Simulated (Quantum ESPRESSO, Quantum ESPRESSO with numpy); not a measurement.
# GaN under uniaxial strain along [110], part 2 of 2

How do the gap, the valleys and the masses of GaN change under stress along [110]? The cell was relaxed beforehand at this level; its volume lies 2.9 % over that of the starting entry.

Quantum ESPRESSO 7.5; DFT PBE, scalar-relativistic, plane waves, PseudoDojo norm-conserving pseudopotentials, table sr-pbe-0.4.1-standard.

So far, gap (eV): step 4 (band edges, strain +0 %) 1.57; step 6 (strain -0.005) 1.57; step 8 (strain 0.005) 1.54; step 10 (strain -0.01) 1.56; step 12 (strain 0.01) 1.51.

### 14. Band edges, strain -1.5 %

File bands.in:

```
&control
  verbosity = 'high'
   calculation = 'bands'
   prefix = 'x'
   outdir = './tmp'
   pseudo_dir = './pseudo'
/
&system
  nbnd = 17
   ibrav = 0
   nat = 2
   ntyp = 2
   ecutwfc = 84.0
   occupations = 'smearing'
   smearing = 'gaussian'
   degauss = 0.001
/
&electrons
  diago_full_acc = .true.
  diago_thr_init = 1.0d-9
   conv_thr = 1.0d-10
   mixing_beta = 0.7
   electron_maxstep = 100
/
ATOMIC_SPECIES
 Ga     69.7230  Ga.upf
 N      14.0070  N.upf
CELL_PARAMETERS angstrom
    -0.015878122    2.256492570    2.293610077
     2.256492570   -0.015878122    2.293610077
     2.240614448    2.240614448    0.000000000
ATOMIC_POSITIONS crystal
 Ga    -0.000993655  -0.000993655   0.000993655
 N      0.250993655   0.250993655   0.249006345
K_POINTS crystal
 106
   0.000000000  0.000000000  0.000000000 1
  -0.000020217  0.002873056  0.002852839 1
   0.002873056 -0.000020217  0.002852839 1
   0.002920315  0.002920315  0.000000000 1
   0.002017262  0.002017262  0.004034523 1
  -0.002045852  0.002045852  0.000000000 1
   0.002050679  0.004096532  0.002017262 1
  -0.002079270 -0.000033417  0.002017262 1
      [... 98 more points cut here ...]
```

On the command line:

```sh
> OMP_NUM_THREADS=1 mpirun -n 4 pw.x -nk 4 -in bands.in > bands.out
```

The job ended after 8.6 s (4 MPI ranks of Arm Neoverse V2, shared host; peak memory 0.19 GiB; 34 s of CPU time).

Principal masses from central differences at 0.008 and 0.03 1/Å; none where several bands meet, where no mass tensor could be fitted or where the gap at the point is too small for a parabola; 0.04 and 0.08 1/Å away from Γ, extrapolated to zero step, since the plane-wave count jumps with k. Band extrema:

| band | point | k1 | k2 | k3 | valleys in the zone | degeneracy | E - E_VBM (eV) | direct gap there (eV) | m1 (m_e) | m2 (m_e) | m3 (m_e) | DOS mass of one valley (m_e) | conductivity mass (m_e) | non-parabolicity (1/eV) |
| --- | --- | --- | --- | --- | --- | --- | --- | --- | --- | --- | --- | --- | --- | --- |
| conduction | Γ | 0 | 0 | 0 | 1 | 1 | 1.55 | 1.55 | 0.144 | 0.148 | 0.15 | 0.147 | 0.147 | - |
| valence | Γ | 0 | 0 | 0 | 1 | 1 | 0 | 1.55 | 0.133 | 0.93 | 5.91 | 0.9 | 0.341 | - |

The gap is 1.550 eV, -25 meV against the first member of the series.

### 15. Cell, strain +1.5 %

The cell differs from the one that the last finished run ended in (c 3.169 → 3.265 Å, α 60.5 → 59.5°, β 60.5 → 59.5°; other edges change by under 0.2 %).

File relax.in:

```
&control
   calculation = 'relax'
   prefix = 'x'
   outdir = './tmp'
   pseudo_dir = './pseudo'
   tprnfor = .true.
   tstress = .true.
   forc_conv_thr = 1.5d-04
   etot_conv_thr = 1.0d-06
   nstep = 40
/
&system
   ibrav = 0
   nat = 2
   ntyp = 2
   ecutwfc = 84.0
   occupations = 'smearing'
   smearing = 'gaussian'
   degauss = 0.001
/
&electrons
   conv_thr = 1.0d-10
   mixing_beta = 0.7
   electron_maxstep = 100
/
&ions
/
ATOMIC_SPECIES
 Ga     69.7230  Ga.upf
 N      14.0070  N.upf
CELL_PARAMETERS angstrom
     0.015718101    2.293138411    2.255574296
     2.293138411    0.015718101    2.255574296
     2.308856512    2.308856512    0.000000000
ATOMIC_POSITIONS crystal
 Ga     0.000000000   0.000000000   0.000000000
 N      0.250000000   0.250000000   0.250000000
K_POINTS automatic
 8 8 8 0 0 0
```

On the command line:

```sh
> OMP_NUM_THREADS=1 mpirun -n 4 pw.x -nk 4 -in relax.in > relax.out
```

Run time: 28 s. Hardware: 4 MPI ranks; peak memory 0.19 GiB; 1.8 min of CPU time.

With a free strain of +0.12 % and -0.84 %, built into this cell, the stress on the free axes is gone.

### 16. Band edges, strain +1.5 %

File bands.in:

```
&control
  verbosity = 'high'
   calculation = 'bands'
   prefix = 'x'
   outdir = './tmp'
   pseudo_dir = './pseudo'
/
&system
  nbnd = 17
   ibrav = 0
   nat = 2
   ntyp = 2
   ecutwfc = 84.0
   occupations = 'smearing'
   smearing = 'gaussian'
   degauss = 0.001
/
&electrons
  diago_full_acc = .true.
  diago_thr_init = 1.0d-9
   conv_thr = 1.0d-10
   mixing_beta = 0.7
   electron_maxstep = 100
/
ATOMIC_SPECIES
 Ga     69.7230  Ga.upf
 N      14.0070  N.upf
CELL_PARAMETERS angstrom
     0.015718101    2.293138411    2.255574296
     2.293138411    0.015718101    2.255574296
     2.308856512    2.308856512    0.000000000
ATOMIC_POSITIONS crystal
 Ga     0.000927235   0.000927235  -0.000927235
 N      0.249072765   0.249072765   0.250927235
K_POINTS crystal
 106
   0.000000000  0.000000000  0.000000000 1
   0.000020013  0.002919715  0.002939727 1
   0.002919715  0.000020013  0.002939727 1
   0.002871886  0.002871886  0.000000000 1
   0.002078701  0.002078701  0.004157402 1
  -0.002050399  0.002050399  0.000000000 1
   0.002044882  0.004095280  0.002078701 1
  -0.002016579  0.000033820  0.002078701 1
      [... 98 more points cut here ...]
```

On the command line:

```sh
> OMP_NUM_THREADS=1 mpirun -n 4 pw.x -nk 4 -in bands.in > bands.out
```

Elapsed: 9.6 s, on 4 MPI ranks; peak memory 0.19 GiB; 38 s of CPU time.

Principal masses from central differences at 0.008 and 0.03 1/Å; none where several bands meet, where no mass tensor could be fitted or where the gap at the point is too small for a parabola; 0.04 and 0.08 1/Å away from Γ, extrapolated to zero step, since the plane-wave count jumps with k; none for the valence maximum, since another band lies close below it and the curvature changes within a few kT or between the two step lengths. Band extrema:

```
      band  point  k1  k2  k3  valleys in the zone  degeneracy  E - E_VBM (eV)  direct gap there (eV)  m1 (m_e)  m2 (m_e)  m3 (m_e)  DOS mass of one valley (m_e)  conductivity mass (m_e)  non-parabolicity (1/eV)
conduction      Γ   0   0   0                    1           1           1.474                  1.474     0.137     0.139     0.143                          0.14                     0.14                        -
   valence      Γ   0   0   0                    1           1               0                  1.474         -         -         -                             -                        -                        -
```

The gap is 1.474 eV, -101 meV against the first member of the series.

### 17. Cell, strain -2 %

The cell differs from the one that the last finished run ended in (c 3.265 → 3.153 Å, α 59.5 → 60.7°, β 59.5 → 60.7°; other edges change by under 0.2 %).

relax.in, as its differences from that of step 15:

```diff
@@ -31,5 +31,5 @@
 CELL_PARAMETERS angstrom
-     0.015718101    2.293138411    2.255574296
-     2.293138411    0.015718101    2.255574296
-     2.308856512    2.308856512    0.000000000
+    -0.021189706    2.250430476    2.299726228
+     2.250430476   -0.021189706    2.299726228
+     2.229240770    2.229240770    0.000000000
 ATOMIC_POSITIONS crystal
```

On the command line:

```sh
> OMP_NUM_THREADS=1 mpirun -n 4 pw.x -nk 4 -in relax.in > relax.out
```

The job ended after 23 s (4 MPI ranks; peak memory 0.19 GiB).

With a free strain of -0.14 % and +1.10 %, built into this cell, the stress on the free axes is gone.

### 18. Band edges, strain -2 %

File bands.in:

```
&control
  verbosity = 'high'
   calculation = 'bands'
   prefix = 'x'
   outdir = './tmp'
   pseudo_dir = './pseudo'
/
&system
  nbnd = 17
   ibrav = 0
   nat = 2
   ntyp = 2
   ecutwfc = 84.0
   occupations = 'smearing'
   smearing = 'gaussian'
   degauss = 0.001
/
&electrons
  diago_full_acc = .true.
  diago_thr_init = 1.0d-9
   conv_thr = 1.0d-10
   mixing_beta = 0.7
   electron_maxstep = 100
/
ATOMIC_SPECIES
 Ga     69.7230  Ga.upf
 N      14.0070  N.upf
CELL_PARAMETERS angstrom
    -0.021189706    2.250430476    2.299726228
     2.250430476   -0.021189706    2.299726228
     2.229240770    2.229240770    0.000000000
ATOMIC_POSITIONS crystal
 Ga    -0.001338236  -0.001338236   0.001338236
 N      0.251338236   0.251338236   0.248661764
K_POINTS crystal
 106
   0.000000000  0.000000000  0.000000000 1
  -0.000026980  0.002865337  0.002838358 1
   0.002865337 -0.000026980  0.002838358 1
   0.002928102  0.002928102  0.000000000 1
   0.002007022  0.002007022  0.004014044 1
  -0.002045177  0.002045177  0.000000000 1
   0.002051404  0.004096580  0.002007022 1
  -0.002089558 -0.000044382  0.002007022 1
      [... 98 more points cut here ...]
```

On the command line:

```sh
> OMP_NUM_THREADS=1 mpirun -n 4 pw.x -nk 4 -in bands.in > bands.out
```

Wall time 9.3 s (4 MPI ranks); peak memory 0.19 GiB; 37 s of CPU time.

Principal masses from central differences at 0.008 and 0.03 1/Å; none where several bands meet, where no mass tensor could be fitted or where the gap at the point is too small for a parabola; 0.04 and 0.08 1/Å away from Γ, extrapolated to zero step, since the plane-wave count jumps with k. Band extrema:

```
      band  point  k1  k2  k3  valleys in the zone  degeneracy  E - E_VBM (eV)  direct gap there (eV)  m1 (m_e)  m2 (m_e)  m3 (m_e)  DOS mass of one valley (m_e)  conductivity mass (m_e)  non-parabolicity (1/eV)
conduction      Γ   0   0   0                    1           1           1.538                  1.538     0.144      0.15     0.152                         0.148                    0.148                        -
   valence      Γ   0   0   0                    1           1               0                  1.538     0.133     0.935      5.99                         0.906                    0.343                        -
```

The gap is 1.538 eV, -37 meV against the first member of the series.

### 19. Cell, strain +2 %

The cell differs from the one that the last finished run ended in (c 3.153 → 3.281 Å, α 60.7 → 59.3°, β 60.7 → 59.3°, γ 59.9 → 60.1°; other edges change by under 0.2 %).

relax.in, as its differences from that of step 17:

```diff
@@ -31,5 +31,5 @@
 CELL_PARAMETERS angstrom
-    -0.021189706    2.250430476    2.299726228
-     2.250430476   -0.021189706    2.299726228
-     2.229240770    2.229240770    0.000000000
+     0.020952792    2.299277398    2.249074218
+     2.299277398    0.020952792    2.249074218
+     2.320230190    2.320230190    0.000000000
 ATOMIC_POSITIONS crystal
```

On the command line:

```sh
> OMP_NUM_THREADS=1 mpirun -n 4 pw.x -nk 4 -in relax.in > relax.out
```

The job ended after 28 s (4 MPI ranks; peak memory 0.19 GiB; 1.8 min of CPU time).

With a free strain of +0.16 % and -1.13 %, built into this cell, the stress on the free axes is gone.

### 20. Band edges, strain +2 %

File bands.in:

```
&control
  verbosity = 'high'
   calculation = 'bands'
   prefix = 'x'
   outdir = './tmp'
   pseudo_dir = './pseudo'
/
&system
  nbnd = 17
   ibrav = 0
   nat = 2
   ntyp = 2
   ecutwfc = 84.0
   occupations = 'smearing'
   smearing = 'gaussian'
   degauss = 0.001
/
&electrons
  diago_full_acc = .true.
  diago_thr_init = 1.0d-9
   conv_thr = 1.0d-10
   mixing_beta = 0.7
   electron_maxstep = 100
/
ATOMIC_SPECIES
 Ga     69.7230  Ga.upf
 N      14.0070  N.upf
CELL_PARAMETERS angstrom
     0.020952792    2.299277398    2.249074218
     2.299277398    0.020952792    2.249074218
     2.320230190    2.320230190    0.000000000
ATOMIC_POSITIONS crystal
 Ga     0.001222975   0.001222975  -0.001222975
 N      0.248777025   0.248777025   0.251222975
K_POINTS crystal
 106
   0.000000000  0.000000000  0.000000000 1
   0.000026678  0.002927531  0.002954209 1
   0.002927531  0.000026678  0.002954209 1
   0.002863610  0.002863610  0.000000000 1
   0.002088941  0.002088941  0.004177882 1
  -0.002051213  0.002051213  0.000000000 1
   0.002043742  0.004094955  0.002088941 1
  -0.002006014  0.000045199  0.002088941 1
      [... 98 more points cut here ...]
```

On the command line:

```sh
> OMP_NUM_THREADS=1 mpirun -n 4 pw.x -nk 4 -in bands.in > bands.out
```

Run time: 9.8 s. Hardware: 4 MPI ranks; peak memory 0.19 GiB.

Principal masses from central differences at 0.008 and 0.03 1/Å; none where several bands meet, where no mass tensor could be fitted or where the gap at the point is too small for a parabola; 0.04 and 0.08 1/Å away from Γ, extrapolated to zero step, since the plane-wave count jumps with k; none for the valence maximum, since another band lies close below it and the curvature changes within a few kT or between the two step lengths. Band extrema:

| band | point | k1 | k2 | k3 | valleys in the zone | degeneracy | E - E_VBM (eV) | direct gap there (eV) | m1 (m_e) | m2 (m_e) | m3 (m_e) | DOS mass of one valley (m_e) | conductivity mass (m_e) | non-parabolicity (1/eV) |
| --- | --- | --- | --- | --- | --- | --- | --- | --- | --- | --- | --- | --- | --- | --- |
| conduction | Γ | 0 | 0 | 0 | 1 | 1 | 1.44 | 1.44 | 0.134 | 0.137 | 0.143 | 0.138 | 0.138 | - |
| valence | Γ | 0 | 0 | 0 | 1 | 1 | 0 | 1.44 | - | - | - | - | - | - |

The gap is 1.440 eV, -135 meV against the first member of the series.

### 21. The series

This step: DFT PBE, scalar-relativistic, plane waves, PseudoDojo norm-conserving pseudopotentials, table sr-pbe-0.4.1-standard (Quantum ESPRESSO with numpy post-processing).

Strain along 110 imposed, the two axes across it free; first free axis [1-10], second 001. Series, by row:

```csv
imposed strain,strain of the first free axis,strain of the second free axis,pressure (GPa),volume (Å³/atom),gap (eV),VBM,CBM,electron conductivity mass (m_e),hole conductivity mass (m_e),next valence level below the top (eV)
-0.02,-0.00137,0.01099,1.87,11.65,1.538,Γ,Γ,0.148,0.343,-
-0.015,-0.00104,0.0083,1.39,11.68,1.55,Γ,Γ,0.147,0.341,0.0912
-0.01,-7.00e-4,0.00558,0.91,11.71,1.56,Γ,Γ,0.146,-,0.0594
-0.005,-3.30e-4,0.00282,0.45,11.74,1.568,Γ,Γ,0.145,-,0.0291
0,0,0,0.01,11.77,1.575,Γ,Γ,0.144,1,-
0.005,4.10e-4,-0.00276,-0.44,11.8,1.541,Γ,Γ,0.143,-,0.0109
0.01,7.90e-4,-0.00558,-0.87,11.83,1.507,Γ,Γ,0.141,-,0.0213
0.015,0.00118,-0.00842,-1.29,11.86,1.474,Γ,Γ,0.14,-,0.0318
0.02,0.00158,-0.01128,-1.7,11.89,1.44,Γ,Γ,0.138,-,0.0421
```

### 22. What came out

* strain -2 %: gap 1.538 eV, electron conductivity mass 0.148 mₑ
* strain -1.5 %: gap 1.550 eV, electron conductivity mass 0.147 mₑ
* strain -1 %: gap 1.560 eV, electron conductivity mass 0.146 mₑ
* strain -0.5 %: gap 1.568 eV, electron conductivity mass 0.145 mₑ
* strain +0 %: gap 1.575 eV, electron conductivity mass 0.144 mₑ
* strain +0.5 %: gap 1.541 eV, electron conductivity mass 0.143 mₑ
* strain +1 %: gap 1.507 eV, electron conductivity mass 0.141 mₑ
* strain +1.5 %: gap 1.474 eV, electron conductivity mass 0.14 mₑ
* strain +2 %: gap 1.440 eV, electron conductivity mass 0.138 mₑ

In words: Under compression the gap changes by -18 meV for each per cent of compression (line through 5 points, worst residual 2 meV). Under tension the gap changes by -67 meV for each per cent of tension (line through 5 points, worst residual 0 meV). At small strain [1-10] responds with 0.07 times the imposed strain, and [001] with -0.56 times. The strain splits the valence top: the next level lies 59 meV below it at -1 % and 21 meV below it at +1 %. Without spin–orbit coupling, spacings that are not well above its splitting, and the hole masses, are not those of the real crystal. The structure type is kept, and no dislocations or phase changes relieve the strain. Valleys keep the names that they have in the unstrained crystal. Masses in the series are curvatures where the edge is a single band and thermal averages where it is degenerate or crowded, so they are not all alike in kind. Semilocal functionals usually give gaps that are too small, and light masses that are too light along with them. Spin–orbit coupling is left out, which can shift and split bands of the heavier elements.

[Launcher and loader lines and one remark on files are left out of these logs.]

[Logs are printed without paths, hosts, clocks, repeated set-up lines and the standing remarks that a program may print on its own settings, such as how far it seeks lower states.]

[Hosts, paths, dates, database ids (printed as entryN), source tags and the programs' standing remarks are cut or masked in the printed files.]
